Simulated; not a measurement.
# Charge state −1 of Al_Zn in ZnO (P6_3mc), part 2 of 2

How does the lattice of ZnO (P6_3mc) respond to Al_Zn at charge −1, and which states lie at the filling edge? The model is a cell of 72 host atoms with 1 Zn taken out and 1 Al put in.

Plane-wave PAW DFT, r2SCAN; relaxation and single points of a defect supercell at fixed charge in a uniform background.

So far: The structure; Relaxation, r2SCAN.

## 3. Levels and charges at this geometry

Level of this step: plane-wave PAW DFT, r2SCAN; single point of a charged defect supercell on the structure relaxed with r2SCAN; PAW set soft_1.

The relaxed structure is kept and the sampling changed to a 2×2×2 shifted mesh. This run also reports how far each state near the gap is spread, and the spin density at the nuclei.

The sampling is now a 2×2×2 shifted mesh.

Contents of qm1_M2.point/input.yaml:

```yaml
crystal:
  checkpoint: "../qm1_M2.relax.run"
  host: checkpoint
total_charge: -1
basis:
  ecutwfc: 500
  xc_grid: 2
hamiltonian:
  xc: r2scan
  pseudopotentials: { kind: paw, paw: { folder: soft_1 } }
kpoints:
  mp_grid: { grid: [2, 2, 2], shift: [0.5, 0.5, 0.5] }
magnetization:
  spin_polarized: true
  initial_magnetization: 2
  spin_locking: { lock_magnetization: hard }
scf:
  occupations: { method: fermi_dirac, width: 0.01 }
  max_iter: 80
output:
  forces: true
  eigenvalues: true
  charged_corrections:
    epsilon: [5.3, 5.3, 5.34]
    static_epsilon: [10.07, 10.07, 10.93]
    defect_position: [0.444444, 0.555556, 0.500209]
  eigenstates: { localisation: true }
  populations: true
  efg: {}
  band_densities: [{ bands: [v1, v1] }, { bands: [c1, c1] }]
  write_density: true
  write_potential: true
  volumetric_format: npy
  elf: true
checkpoint:
  read: "../qm1_M2.relax.run"
  write: "../qm1_M2.point.run"
  compress: false
  write_wavefunctions: false
  write_every: 100000
```

Started as:

```bash
$ dft run input.yaml --threads 4 --pin off --max-ram 15073MiB --backend cpu --events-out ev --progress --plain --runs-dir out
```

Numbers of over 12 decimals in the logs are rounded to 6 here.

Log:

```text
[...]
crystal.checkpoint: the structure is that of <dir>, a `relax` run, at its step 7: its result, under r2scan at a charge of -1 e; 72 atoms read, 0 with a starting moment; crystal.structure_sha256 for this input is
[...]
Crystal: 72 atoms, lattice volume = 850.248 Å³
Basis set: ecut = 500 eV, 21561 PW (Γ), exchange–correlation on 144×144×160 points (8 copies of the dense FFT grid, shifted against one another)
Bands: 393, of which v1, the nominal top of the filled ones, is band 320 counted from 1 (319 counted from 0)
Symmetry: 1 space group operations
[...]
k-points: 4 of 8 (time reversal used)
[...]
Stability of the state it starts from, as read at its close in the collinear treatment: not read, because the mixer in use, unlike msr1, does not test its closes by its own steps (another_mixer); its run was given moments
Starting moments: Σ|m| = 2 μB on 72 of 72 sites; this step starts from the density that it was given
[...]
SCF iter  12: F=-137424.953789 eV  HF=-137424.953789 eV  |F-HF|=5.12e-9  |Δ(HF+E_count)|=   5.53e-9  Δρ=7.08e-7 (↑7.08e-7 ↓6.75e-7)  dr2=1.19e-8  dr2_τ=6.63e-11  dr2_m=1.32e-10  M=2.000 μB ∫|m|=2.066 μB  ethr=5.12e-12  ⟨swp⟩=6.5  Hψ=15700  notcnv=0
SCF 1 converged in 12 iterations: F = -137424.953789 eV  dr2 = 1.19e-8
[...]
this state was not tested for a lower state beside it, because the mixer in use, unlike msr1, does not test its closes by its own steps (another_mixer; see scf.mixing.algorithm and scf.lower_state_search)
SCF converged after 12 iterations
Magnetization: 2.0000 μB (321.0000 up, 319.0000 down)
Absolute magnetization: 2.0918 μB (∫|ρ↑−ρ↓|, with the PAW one-centre terms)
[...]
Per-site moments (μB) at R_I (Å): [(0.0025972, 0.809792), (0.00359043, 0.811122), (0.020377, 0.808938), [... 69 left out ...]
Free energy (F): -137424.953789 eV
[...]
Internal energy: -137424.953674 eV  (E = F + TS)
E sigma→0 (E₀):  -137424.953731 eV
Entropy (-TS):   -0.000116 eV (-0.002 meV/atom)
Fermi energy:    9.533087 (↑ 10.260492, ↓ 7.837563) eV
[...]
--- Forces (eV/Å), atoms counted from 1 ---
  atom   1  Zn     0.00602066    -0.00372819     0.00386892
  atom   2  Zn     0.04805197    -0.03891488     0.00301474
  [... 6 atoms left out ...]
  atom   9  Zn     0.02256784    -0.01404348    -0.02052540
  [... 1 atom left out ...]
  atom  11  O     -0.06210335     0.01018471     0.01630417
  [... 1 atom left out ...]
  atom  13  Zn     0.02541603    -0.01532399     0.01861872
  [... 19 atoms left out ...]
  atom  33  Zn     0.01221461    -0.01167985     0.00589119
  [... 1 atom left out ...]
  atom  35  O     -0.04549733     0.02514102    -0.00431193
  [... 2 atoms left out ...]
  atom  38  Al     0.05330459    -0.02892857     0.02704133
  [... 1 atom left out ...]
  atom  40  O     -0.06771663     0.02963726    -0.04042347
  atom  41  Zn     0.02694090    -0.02773028    -0.01739196
  [... 1 atom left out ...]
  atom  43  O     -0.03698186     0.04913034    -0.02528572
  [... 1 atom left out ...]
  atom  45  Zn     0.02937843     0.00780994     0.00874289
  [... 27 atoms left out ...]
  max |Σ_I F_I| component: 7.46e-3 eV/Å
--- PAW observables at the nuclei: V_zz in 10²¹ V/m², potentials from the cell's mean, atoms counted from 1 ---
  [... 16 lines on atoms farther from the defect left out ...]
  atom   9  Zn V_zz =    +3.632344   η = 0.0829   by run symmetry: allowed
            electrostatic potential = -3945.579095 V   contact ρ = 169867.251483 e/Å³   contact ρ_s (e/Å³): all electrons +1.713111, valence +1.720992
  [... 2 lines on atoms farther from the defect left out ...]
  atom  11  O  V_zz =    +0.569113   η = 0.9545   by run symmetry: allowed
[...]
atom  13  Zn V_zz =    +2.972074   η = 0.1926   by run symmetry: allowed
[...]
atom  33  Zn V_zz =    +3.737145   η = 0.0668   by run symmetry: allowed
[...]
atom  35  O  V_zz =    -0.488048   η = 0.5352   by run symmetry: allowed
[...]
atom  38  Al V_zz =    +0.178476   η = 0.3839   by run symmetry: allowed
[...]
atom  40  O  V_zz =    +0.312633   η = 0.4125   by run symmetry: allowed
[...]
atom  41  Zn V_zz =    +3.615354   η = 0.0993   by run symmetry: allowed
[...]
atom  43  O  V_zz =    -0.588230   η = 0.9194   by run symmetry: allowed
[...]
atom  45  Zn V_zz =    +2.893574   η = 0.1894   by run symmetry: allowed
[...]
F Makov-Payne    = n/a  (the rows are of the electrons' constant alone; dft place-levels tells what screens the charge)
[...]
--- Band table (eV; the first three rows and the last of 8) ---
[...]
[... further k-points left out ...]
--- Löwdin populations: 72 sites ---
  site symbol       q [e]    m [muB]
     0     Zn     10.5389     0.0212
     1     Zn     10.5495     0.0298
  [... 6 atoms left out ...]
     8     Zn     10.5548     0.0407
  [... 1 atom left out ...]
    10      O      7.1503     0.0224
  [... 1 atom left out ...]
    12     Zn     10.5524     0.0400
  [... 19 atoms left out ...]
    32     Zn     10.5346     0.0234
  [... 1 atom left out ...]
    34      O      7.1510     0.0171
  [... 2 atoms left out ...]
    37     Al      1.8798     0.0287
  [... 1 atom left out ...]
    39      O      7.1537     0.0194
    40     Zn     10.5569     0.0421
  [... 1 atom left out ...]
    42      O      7.1504     0.0224
  [... 1 atom left out ...]
    44     Zn     10.5506     0.0390
  [... 27 atoms left out ...]
  spilling = 0.009244 (of n_electrons = 640.000000)
--- Band densities, each state counted as filled ---
  window                                       electrons  max residual (eV)  cut levels
  bands: [v1, v1]                    1.000000 + 1.000000             1.6e-4           0
  bands: [c1, c1]                    1.000000 + 1.000000             1.5e-4           0
```

The job ended after 8.5 min (4 threads of Arm Neoverse V2, shared host; peak memory 8.2 GiB).

Reading the cycles: dr2 is the Hartree energy of the density residual (eV), the measure of convergence; HF is the Harris–Foulkes estimate of the energy, which meets the free energy F at convergence.

Under r2SCAN at a 2×2×2 shifted mesh the largest force component on this structure is 0.08 eV/Å.

States next to the filling edge at the first k-point, on the run's own zero (eigenstates.tsv). The participation number counts the atoms that a state is spread over, of 72; bands count from 0.

```csv
spin,band,energy (eV),occupation,participation,largest share on,share
down,313,6.394,1.00,48.9,O4,0.05
down,314,6.447,1.00,50.2,O15,0.04
down,315,6.462,1.00,44.5,O31,0.04
down,316,6.484,1.00,49.6,O39,0.05
down,317,6.601,1.00,54.2,O24,0.03
down,318,6.687,1.00,50.3,O71,0.04
down,319,9.464,0.00,71.0,O51,0.02
down,320,10.297,0.00,58.1,Zn14,0.03
down,321,10.392,0.00,59.2,Zn37,0.02
down,322,10.633,0.00,69.9,O55,0.02
down,323,11.215,0.00,55.8,O16,0.03
up,315,6.423,1.00,46.0,O31,0.04
up,316,6.447,1.00,49.7,O39,0.05
up,317,6.561,1.00,54.3,O24,0.03
up,318,6.651,1.00,50.3,O71,0.04
up,319,9.379,1.00,70.8,O51,0.02
up,320,10.195,1.00,57.8,Zn14,0.03
up,321,10.325,0.00,59.4,Zn37,0.02
up,322,10.550,0.00,69.7,O12,0.02
up,323,11.116,0.00,55.6,O47,0.03
up,324,11.251,0.00,56.8,O39,0.03
up,325,12.034,0.00,65.2,Zn46,0.03
```

Under r2SCAN at the first k-point of a 2×2×2 shifted mesh, the highest filled state is spin up, spread over 58 of 72 atoms, and the lowest empty one, 0.73 eV below it, is spin down, spread over 71 of 72 atoms.

Löwdin populations of the atoms near the centre, and their excess over far atoms of the same element, which can also hold differences between inequivalent host sites (the log counts sites from 0):

```csv
atom,distance from the centre (Å),electrons,excess
Al38,0.02,1.880,-
O11,1.78,7.150,-0.173
O43,1.78,7.150,-0.173
O35,1.80,7.151,-0.172
O40,1.80,7.154,-0.169
Zn45,3.20,10.551,-0.001
Zn33,3.20,10.535,-0.017
Zn13,3.21,10.552,0.001
```

The atoms' spheres hold 0.89 of the 2 μB, none over 0.03 μB.

Contact couplings A = (2/3) μ0 ge μB gN μN ρs / (2S h), for each element's most abundant magnetic isotope:

```csv
atom,isotope,distance from the centre (Å),contact spin density (e/Å³),A (MHz)
O51,17O,4.98,1.21,-54.2
O59,17O,4.97,1.11,-49.8
O27,17O,4.97,1.11,-49.7
O44,17O,4.56,1.06,-47.5
O12,17O,4.57,1.03,-46.2
O43,17O,1.78,1.01,-45.5
O11,17O,1.78,1.01,-45.3
O47,17O,4.92,1.01,-45.1
O15,17O,4.93,1.00,-45.1
O16,17O,3.78,1.00,-45.1
```

Spin density in the ac plane at fractional y = 0.556, through the centre, with atoms of Zn and O and Al within 0.45 Å of it.

Values in units of 1e-2 e/Å³, 13 rows by 16 columns, each cell a mean:
```
 0.1  0.1  0.1  0.1  0.0  0.1  0.2  0.1  0.1  0.0  0.0  0.1  0.1  0.1  0.1  0.0
 0.2  0.3  0.3  0.2  0.1  0.2  0.3  0.3  0.2  0.1  0.1  0.1  0.2  0.2  0.1  0.1
 0.2  0.1  0.1  0.3  0.5  0.4  0.2  0.1  0.2  0.3  0.2  0.1  0.1  0.1  0.2  0.3
 0.1  1.7  1.9  0.1  0.4  0.2  0.9  1.8  0.1  0.2  0.2  0.4  2.3  0.8  0.1  0.3
 0.1  1.4  1.3  0.1  0.2  0.1  1.0  1.7  0.2  0.1  0.1  0.2  1.6  0.5  0.1  0.2
 0.3  0.1  0.1  0.3  0.2  0.2  0.1  0.1  0.1  0.1  0.1  0.1  0.0  0.1  0.2  0.2
 0.2 -0.3 -0.1  0.2  0.0  0.1  0.1  0.1  0.1  0.0  0.1  0.1 -0.2  0.1  0.2  0.1
 0.2  0.5  0.5  0.2  0.0  0.1  0.2  0.2  0.1  0.0  0.0  0.2  0.3  0.3  0.1  0.0
 0.2  0.3  0.3  0.3  0.3  0.2  0.1  0.1  0.1  0.2  0.2  0.1  0.1  0.2  0.2  0.2
 0.1  0.6  0.5  0.2  0.5  0.2  0.3  0.6  0.1  0.3  0.2  0.1  0.7  0.2  0.2  0.4
 0.1  2.4  2.7  0.1  0.2  0.1  1.7  2.9  0.2  0.1  0.1  0.5  3.2  1.0  0.1  0.2
 0.2  0.2  0.2  0.2  0.3  0.2  0.1  0.2  0.1  0.2  0.1  0.1  0.2  0.1  0.1  0.2
 0.3 -0.1  0.0  0.4  0.2  0.3  0.1 -0.2  0.2  0.1  0.1  0.1 -0.1  0.1  0.2  0.1
```
Columns run along a (9.7 Å), rows up along c (10.4 Å). Atoms in or near the plane, at fractional coordinates: Zn at (0.11, 0.00), O at (0.11, 0.19), Zn at (0.11, 0.50), O at (0.11, 0.69), Zn at (0.44, 0.00), O at (0.45, 0.19), Al at (0.45, 0.50), O at (0.45, 0.67), Zn at (0.78, 0.00), O at (0.78, 0.19), Zn at (0.78, 0.50), O at (0.78, 0.69).

ELF in the ac plane at fractional y = 0.556, through the centre, with atoms of Zn and O and Al within 0.45 Å of it. It is the smooth field of the valence electrons, not physical close to the nuclei.

Values, 13 rows by 16 columns, each cell a mean:
```
0.16 0.07 0.07 0.20 0.52 0.28 0.09 0.07 0.14 0.47 0.42 0.11 0.06 0.10 0.35 0.53
0.13 0.08 0.08 0.16 0.32 0.22 0.09 0.09 0.12 0.30 0.27 0.09 0.08 0.08 0.23 0.31
0.13 0.31 0.29 0.12 0.14 0.11 0.15 0.20 0.11 0.13 0.12 0.20 0.35 0.24 0.11 0.13
0.45 0.70 0.71 0.39 0.13 0.22 0.69 0.71 0.52 0.14 0.16 0.66 0.65 0.72 0.21 0.12
0.47 0.70 0.70 0.41 0.08 0.34 0.74 0.66 0.67 0.15 0.15 0.62 0.68 0.67 0.22 0.08
0.12 0.13 0.14 0.12 0.10 0.15 0.38 0.47 0.27 0.12 0.09 0.13 0.12 0.13 0.09 0.07
0.13 0.02 0.03 0.15 0.49 0.57 0.13 0.04 0.34 0.60 0.33 0.09 0.01 0.06 0.23 0.37
0.18 0.12 0.12 0.19 0.54 0.54 0.21 0.07 0.37 0.58 0.42 0.11 0.12 0.12 0.36 0.50
0.08 0.09 0.09 0.09 0.15 0.13 0.09 0.10 0.09 0.15 0.12 0.08 0.10 0.08 0.12 0.15
0.28 0.65 0.63 0.25 0.15 0.18 0.58 0.67 0.40 0.14 0.14 0.47 0.68 0.55 0.16 0.14
0.55 0.66 0.69 0.48 0.10 0.33 0.74 0.61 0.67 0.15 0.18 0.71 0.58 0.75 0.27 0.10
0.24 0.44 0.43 0.21 0.05 0.15 0.38 0.44 0.30 0.07 0.09 0.33 0.44 0.37 0.12 0.05
0.12 0.04 0.04 0.12 0.17 0.13 0.06 0.02 0.11 0.17 0.15 0.10 0.02 0.08 0.14 0.18
```
Columns run along a (9.7 Å), rows up along c (10.4 Å). Atoms in or near the plane, at fractional coordinates: Zn at (0.11, 0.00), O at (0.11, 0.19), Zn at (0.11, 0.50), O at (0.11, 0.69), Zn at (0.44, 0.00), O at (0.45, 0.19), Al at (0.45, 0.50), O at (0.45, 0.67), Zn at (0.78, 0.00), O at (0.78, 0.19), Zn at (0.78, 0.50), O at (0.78, 0.69).

Electrostatic potential energy in the ac plane at fractional y = 0.556, through the centre, with atoms of Zn and O and Al within 0.45 Å of it. With pseudopotentials it is smooth inside the atoms' cores, unlike the true potential.

Ten even steps from '_' (-49 eV) to '@' (11 eV), each cell a mean:
```
%%==____..**@@@@@@%%==____::**@@@@@@%%==____::**@@@@@@
@@%%++++**@@@@@@@@@@%%**++##@@@@@@@@@@%%**++##@@@@@@@@
@@@@@@@@@@@@@@@@@@@@@@@@@@@@@@@@@@@@@@@@@@@@@@@@@@@@@@
@@@@@@@@@@@@@@@@@@@@@@@@@@@@@@@@@@@@@@@@@@@@@@@@@@@@@@
@@@@@@@@@@@@@@@@@@@@@@@@@@@@@@@@@@@@@@@@@@@@@@@@@@@@@@
@@@@%%%%@@@@%%%%%%@@@@@@@@@@@@%%##%%@@@@%%%%@@@@%%%%%%
@@##==--++@@@@%%%%@@%%++==**@@@@%%%%@@##--::++@@@@%%%%
@@**::::==%%@@@@@@@@##::..==%%@@@@@@@@**::::==%%@@@@@@
@@@@**++##@@@@@@@@@@%%==--++@@@@@@@@@@@@**++##@@@@@@@@
@@@@%%%%%%@@@@@@@@@@@@####%%@@@@@@@@@@@@%%##%%@@@@@@@@
@@**--::==%%@@@@@@%%##########@@@@@@@@**::..==##@@@@@@
%%--____..**@@@@@@%%##@@@@%%##%%@@@@%%--______++@@@@@@
%%==____..**@@@@@@%%##%%@@####@@@@@@%%==..__::**@@@@@@
@@%%++++**@@@@@@@@@@%%######%%@@@@@@@@%%**++**@@@@@@@@
@@@@@@@@@@@@@@@@@@@@@@@@%%@@@@@@@@@@@@@@@@@@@@@@@@@@@@
@@@@@@@@@@@@@@@@@@@@@@@@@@@@@@@@@@@@@@@@@@@@@@@@@@@@@@
@@@@@@@@@@@@@@@@@@@@@@@@@@@@@@@@@@@@@@@@@@@@@@@@@@@@@@
@@@@%%%%@@@@%%%%%%@@@@%%##@@@@%%##%%@@@@%%##@@@@@@%%%%
@@##----++@@@@%%%%@@##--::++%%@@%%%%@@##--::++@@@@%%%%
@@**--::==%%@@@@@@@@##--::==%%@@@@@@@@**--::==%%@@@@@@
@@@@**++##@@@@@@@@@@@@**++##@@@@@@@@@@@@**++%%@@@@@@@@
@@@@%%%%%%@@@@@@@@@@@@%%##%%@@@@@@@@@@@@%%##%%@@@@@@@@
@@**--::==%%@@@@@@@@**::::==##@@@@@@@@**::::==%%@@@@@@
%%--______++@@@@@@%%--____..**@@@@@@%%--____..**@@@@@@
```
Columns run along a (9.7 Å; values clipped at the 3rd and 97th percentile), rows up along c (10.4 Å). Atoms in or near the plane, at fractional coordinates: Zn at (0.11, 0.00), O at (0.11, 0.19), Zn at (0.11, 0.50), O at (0.11, 0.69), Zn at (0.44, 0.00), O at (0.45, 0.19), Al at (0.45, 0.50), O at (0.45, 0.67), Zn at (0.78, 0.00), O at (0.78, 0.19), Zn at (0.78, 0.50), O at (0.78, 0.69).

From the caveats of place-levels on the r2SCAN run of this state at a 2×2×2 shifted mesh, each cut to its opening words:

- charge −1 (2 μB): it parts from the run at its places by a charge that spreads by about 4 Å along one vector (1.5 Å or more is wide), by its potential at epsilon [5.3, 5.3, [...]
- charge −1 (2 μB): its alignment with the host at atomic sites is doubtful: the mean over the far sites moves by -0.0837 eV from their farther parts to their nearer, more than [...]
- charge −1 (2 μB): its displacements don't fall off away from the defect: farther atoms stand 0.012 Å off the host's places
- charge −1 (2 μB): its moments are held at its close (magnetization.spin_locking), by a field of 0.664 eV a Bohr magneton, and its energy and levels are of the state that this [...]
- charge −1 (2 μB): flagged: stability check not made

## 4. Summary of results

| Item | Value |
| --- | --- |
| charge | −1 |
| total moment | 2.00 μB, locked in the input |
| energy over the lowest state of this charge, uncorrected | 1.07 eV |
| energy gained in the first finished relaxation of this state as set up | 2.20 eV, from the randomly displaced start |
| largest displacement from the ideal sites | 0.19 Å |
| neighbours of Al38 | O 1.79, O 1.79, O 1.79, O 1.79, Zn 3.20, Zn 3.20, Zn 3.20, Zn 3.21, Zn 3.22, Zn 3.22, O 3.22, Zn 3.23, Zn 3.24, Zn 3.24 Å |
| move of Al38 off its site | 0.01 Å |
| highest filled state at the first k-point | spin up, spread over 58 of 72 atoms |
| lowest empty state at the first k-point | 0.73 eV below it, spin down, spread over 71 of 72 atoms |

At charge −1 the cell relaxes by 2.20 eV from its start (a figure that depends in part on that start) in its first finished relaxation; after the last one (r2SCAN) atoms stand up to 0.19 Å from the ideal sites; at the first k-point the highest filled state is spread over 58 of 72 atoms and the lowest empty one lies 0.73 eV below it. place-levels (r2SCAN) holds charge −1 at 0 μB (lowest) and 2 μB (1.07 eV over the lowest), and puts (0/−1) at 1.26 eV (with band filling) above the valence top, with a gap of 1.23 eV. Another run of this charge, with another spin or start, lies 1.07 eV lower under r2SCAN at a 2×2×2 shifted mesh, so this is not the ground state. The energy fell by 2.203 eV from the randomly displaced start; against the sites as typed, O43 ends farthest off, by 0.19 Å, once the mean shift is taken out. Under r2SCAN the spin or a carrier reads as spread out; as far as it is, those hyperfine couplings shrink as the cell grows and aren't those of a centre alone. Keep in mind: r2SCAN makes the gap too small and tends to spread out bound carriers.

[Logs are printed without paths, hosts, clocks, repeated set-up lines and the standing remarks that a program may print on its own settings, such as how far it seeks lower states.]

[Hosts, paths, dates, database ids (printed as entryN), source tags and the programs' standing remarks are cut or masked in the printed files.]

[A defect's name tells the site on which it was built; relaxed atoms can leave that site.]

[For some hosts the program warned that the k-mesh of the response run may be too coarse for force constants and the static dielectric constant; such warnings are not shown here.]
